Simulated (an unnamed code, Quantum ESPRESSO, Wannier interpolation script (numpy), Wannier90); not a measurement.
# Spin Hall response of YTe, part 2 of 2

How well does YTe turn a charge current into a spin current?

unnamed code; PBE, plane waves, spinors with spin–orbit coupling; Wannier interpolation.

So far. Step 2 (Self-consistent run): The run, held to time reversal, converged; its Fermi energy lies at 12.78 eV on this program's zero. Step 3 (Wannier functions): The run wrote the overlaps, projections and energies for the next step.

The database entry behind the starting cell differs from later determinations by our own check (0.1 to 0.3 % short, probably kX units), so it need not match the best structure at ambient conditions.

### Step 5. A changed input

Level of this step: Wannier interpolation of PBE plane-wave DFT on spinors with spin-orbit coupling, norm-conserving fully relativistic potentials; rigid bands, intrinsic parts (Wannier interpolation script (numpy)).

One choice of the model is changed to see whether the results hang on it: a narrow outer window.

The input, berry.in:

```
seed = w
model = projections
fermi_energy = 12.77580
temperature = 300
threads = 2
electrons = 9
meshes = 28 28 28  60 60 60
reduce_mesh = true
frozen_window = -0.69 14.20
subspace_iterations = 15
spread_steps = 150
start = atomic
broadening = 0.2
outer_window = -0.69 19.19
bands_file = bands.tsv
path = 0 0 0  0.5 0 0.5  0.625 0.25 0.625  0.375 0.375 0.75  0 0 0  0.5 0.5 0.5
check_window = 1.43
```

The run is started by

```sh
python berry.py berry.in
```

The program printed:

```text
Wannier interpolation of Berry-phase quantities

 bands 52, functions 20, k-points 64 (4 4 4), neighbours 8
 states in the outer window: 20 to 24; frozen: 8 to 18
 subspace: Omega_I = 41.9789 A^2 after 15 iterations; least singular value of the projections 2.70e-11; spread descent 150 steps; share on the trial orbitals 0.9684
 total spread 69.6916 A^2
   n      centre (A)                     spread (A^2)
   1    3.1130    3.5246    2.9255     8.2904
   2    3.0562    2.5803    3.1967     8.0648
   3    3.0407    3.0415    3.0372     2.5937
   4    3.0404    3.0390    3.0423     2.5872
   5    3.0315    3.0369    3.0283     2.5759
   6    3.0493    3.0429    3.0533     2.5789
[...]
sums are averaged over 96 operations of the point group (48 with time reversal)
 Fermi level of the model for 9 electrons at 300 K: 12.7812 eV (+5 meV from the typed one)

 bands on the path within 1.43 eV of the Fermi level: miss against the run's own, r.m.s. 60.2 meV, largest 258 meV (702 levels)
 model ready after 5 s

 anomalous Hall conductivity at the Fermi level (S/cm)
   mesh            T = 0: yz          zx          xy    |  T: yz          zx          xy       seconds   points summed
   28   28   28          0.0         0.0         0.0  |         0.0         0.0         0.0       6.9     21952
   60   60   60          0.0         0.0         0.0  |         0.0         0.0         0.0       2.7      7680
 mesh 28 28 28: spin Hall z:xy x:yz y:zx    -110.6    -110.6    -110.6; orbital     317.7     317.7     317.7; Nernst   0.000   0.000   0.000
 mesh 60 60 60: spin Hall z:xy x:yz y:zx    -103.0    -103.0    -103.0; orbital     333.1     333.1     333.1; Nernst   0.000   0.000   0.000
 largest part removed by the averaging on the shifted mesh 28 28 28 (noise of model and mesh): ahc 24, shc 121, ohc 106

 at the Fermi level, T = 300 K: states below 9.004, density of states 1.121 /eV a cell
[...]
plasma energies xx yy zz (eV):    5.821    5.821    5.821
[...]
spin Hall conductivity ((hbar/e) S/cm); rows current, columns field
   x         0.0        0.0        0.0
             0.0        0.0     -103.0
             0.0      103.0        0.0
   y         0.0        0.0      103.0
             0.0        0.0        0.0
          -103.0        0.0        0.0
   z         0.0     -103.0        0.0
           103.0        0.0        0.0
             0.0        0.0        0.0
 orbital (atom-centred) Hall conductivity ((hbar/e) S/cm); rows current, columns field
   x         0.0        0.0        0.0
             0.0        0.0      333.1
             0.0     -333.1        0.0
   y         0.0        0.0     -333.1
             0.0        0.0        0.0
           333.1        0.0        0.0
   z         0.0      333.1        0.0
          -333.1        0.0        0.0
             0.0        0.0        0.0
[...]
done after 14 s
```

Wall time 15 s (2 threads of Arm Neoverse V2, shared host); peak memory 0.16 GiB; 24 s of CPU time.

This step gave:

```yaml
gauge_invariant_spread: 41.98 Å²
miss_along_the_path_near_the_fermi_energy_r_m_s: 0.06018 eV
miss_along_the_path_near_the_fermi_energy_largest: 0.2582 eV
total_spread: 69.69 Å²
```

The miss along the path goes from 81 to 60 meV r.m.s. That is beyond the limits, so its sums don't count.

### Step 6. A variant

One choice of the model is changed to see whether the results hang on it: a long subspace iteration.

berry.in, as its differences from that of step 5:

```diff
@@ -8,4 +8,4 @@
 reduce_mesh = true
+outer_window = -0.69 23.36
 frozen_window = -0.69 14.20
-subspace_iterations = 15
 spread_steps = 150
@@ -13,3 +13,3 @@
 broadening = 0.2
-outer_window = -0.69 19.19
+subspace_iterations = 120
 bands_file = bands.tsv
```

The run is started by

```sh
python berry.py berry.in
```

The program printed:

```text
Wannier interpolation of Berry-phase quantities

 bands 52, functions 20, k-points 64 (4 4 4), neighbours 8
 states in the outer window: 26 to 30; frozen: 8 to 18
 subspace: Omega_I = 37.7607 A^2 after 61 iterations; least singular value of the projections 4.83e-05; spread descent 150 steps; share on the trial orbitals 0.9195
 total spread 50.2162 A^2
   n      centre (A)                     spread (A^2)
   1    2.5531    2.4942    2.7059     3.8382
   2    3.5269    3.5858    3.3741     3.8382
   3    3.0399    3.0400    3.0394     1.9475
   4    3.0401    3.0400    3.0406     1.9475
   5    3.5559    2.8660    2.5232     3.7465
   6    2.5241    3.2140    3.5568     3.7465
[...]
sums are averaged over 96 operations of the point group (48 with time reversal)
 Fermi level of the model for 9 electrons at 300 K: 12.7505 eV (-25 meV from the typed one)

 bands on the path within 1.43 eV of the Fermi level: miss against the run's own, r.m.s. 55.9 meV, largest 239 meV (668 levels)
 model ready after 6 s

 anomalous Hall conductivity at the Fermi level (S/cm)
   mesh            T = 0: yz          zx          xy    |  T: yz          zx          xy       seconds   points summed
   28   28   28          0.0         0.0         0.0  |         0.0         0.0         0.0       6.9     21952
   60   60   60          0.0         0.0         0.0  |         0.0         0.0         0.0       2.5      7680
 mesh 28 28 28: spin Hall z:xy x:yz y:zx     -24.1     -24.1     -24.1; orbital      83.6      83.6      83.6; Nernst   0.000   0.000   0.000
 mesh 60 60 60: spin Hall z:xy x:yz y:zx      -5.1      -5.1      -5.1; orbital      89.1      89.1      89.1; Nernst   0.000   0.000   0.000
 largest part removed by the averaging on the shifted mesh 28 28 28 (noise of model and mesh): ahc 0, shc 26, ohc 101

 at the Fermi level, T = 300 K: states below 8.995, density of states 1.061 /eV a cell
[...]
plasma energies xx yy zz (eV):    5.882    5.882    5.882
[...]
spin Hall conductivity ((hbar/e) S/cm); rows current, columns field
   x         0.0        0.0        0.0
             0.0        0.0       -5.1
             0.0        5.1        0.0
   y         0.0        0.0        5.1
             0.0        0.0        0.0
            -5.1        0.0        0.0
   z         0.0       -5.1        0.0
             5.1        0.0        0.0
             0.0        0.0        0.0
 orbital (atom-centred) Hall conductivity ((hbar/e) S/cm); rows current, columns field
   x         0.0        0.0        0.0
             0.0        0.0       89.1
             0.0      -89.1        0.0
   y         0.0        0.0      -89.1
             0.0        0.0        0.0
            89.1        0.0        0.0
   z         0.0       89.1        0.0
           -89.1        0.0        0.0
             0.0        0.0        0.0
[...]
done after 16 s
```

It took 16 s on 2 threads; peak memory 0.16 GiB; 25 s of CPU time.

Numbers from this step:

```yaml
gauge_invariant_spread: 37.76 Å²
miss_along_the_path_near_the_fermi_energy_r_m_s: 0.05590 eV
miss_along_the_path_near_the_fermi_energy_largest: 0.2389 eV
total_spread: 50.22 Å²
```

The miss along the path goes from 81 to 56 meV r.m.s. That is beyond the limits, so its sums don't count.

### Step 7. What came out

- Hall conductivities: none obtained

In words: No Hall value is taken from this chain: the model missed its limits, as told above.

[Logs and program files are shortened in this print: banners, set-up blocks, solver, clock and traceback lines can be left out without a mark of their own.]

[Logs are printed without paths, hosts, clocks, repeated set-up lines and the standing remarks that a program may print on its own settings, such as how far it seeks lower states.]

[Hosts, paths, dates, database ids (printed as entryN), source tags and the programs' standing remarks are cut or masked in the printed files.]

[Where a cell is said to come from a database of computed structures, the database is the Materials Project.]

[Lattice constants of own cells that a recipe calls measured were typed without a cited source.]

[This study's Quantum ESPRESSO runs used version 7.5.]
